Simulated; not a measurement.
## NaC3O3 (Fddd) (112 atoms): a reference run and its variants

The cell holds 112 atoms: 16 Na, 48 C and 48 O. Cell: a = 7.925 Å, b = 11.483 Å, c = 14.321 Å, α = 90.0°, β = 90.0°, γ = 90.0°. It derives from NaC3O3 (Fddd), repeated 1×1×1. NaC3O3, space group Fddd, structure from the Crystallography Open Database, 1 x 1 x 1 conventional cells; every coordinate displaced by a Gaussian of 0.06 Å.

Geometry: as built.

Reference run: Kohn-Sham DFT, PBE, PAW (set soft_2), plane waves, cutoff 420 eV, k-mesh 2×1×1, gaussian smearing of 0.025 eV.

* r.m.s. force component: 4.166 eV/Å
* pressure: 7.816 GPa
* gap (highest filled to lowest empty level): 0.439 eV
* SCF cycles: 16
* time: 64 s on 4 threads of Arm Neoverse V2, shared host

Q: Estimate how much each variant changes the results, and its time and memory.
- cutoff 200 eV
- functional LDA
- k-mesh 3×2×2
- Γ point alone
- accuracy = "medium" and hamiltonian.dispersion = "d3bjatm"

Differences are against the plane-wave reference (Kohn-Sham DFT, PBE, PAW (set soft_2), plane waves), whose r.m.s. force component is 4.17 eV/Å. Energies are set beside the reference only for runs with its functional, potentials and electron count. The program adds a Pulay correction for the finite basis to its stress, so pressure follows the cutoff otherwise than in a code without one. Times are for 4 threads of Arm Neoverse V2, shared host. The reference's time includes ELF and grids, which some other runs skip.

```
                                                       run  Δ force, r.m.s. (meV/Å)  share of r.m.s. force (%)  Δ energy (meV/atom)  Δ pressure (GPa)  Δ gap (eV)  cycles     time  host memory (GiB)
                                                 reference                        -                          -                    -                 -           -      16     64 s                4.8
                                             cutoff 200 eV                     1289                       30.9                 3947             -1.64      0.0137      16     23 s                1.9
                                            functional LDA                      327                       7.84                    -             -6.77      2.0e-4      15     56 s                4.6
                                              k-mesh 3×2×2                     2.56                     0.0615               -0.118           -0.0062      -0.002      16  6.1 min                4.9
                                             Γ point alone                     30.1                      0.724                 6.88             0.101      0.0103      15     23 s                1.8
accuracy = "medium" and hamiltonian.dispersion = "d3bjatm"                     16.3                      0.392                    -            -0.580           0      16     59 s                4.8
```

The change to functional LDA moves the forces by 327 meV/Å r.m.s. (7.8 %). Left aside, for changing more than the model or being in doubt: accuracy = "medium" and hamiltonian.dispersion = "d3bjatm" (16 meV/Å). Among numerical settings the force difference runs from 2.6 meV/Å (k-mesh 3×2×2) to 1289 meV/Å (cutoff 200 eV). 

[Logs are printed without paths, hosts, clocks, repeated set-up lines and the standing remarks that a program may print on its own settings, such as how far it seeks lower states.]

[Hosts, paths, dates, database ids (printed as entryN), source tags and the programs' standing remarks are cut or masked in the printed files.]
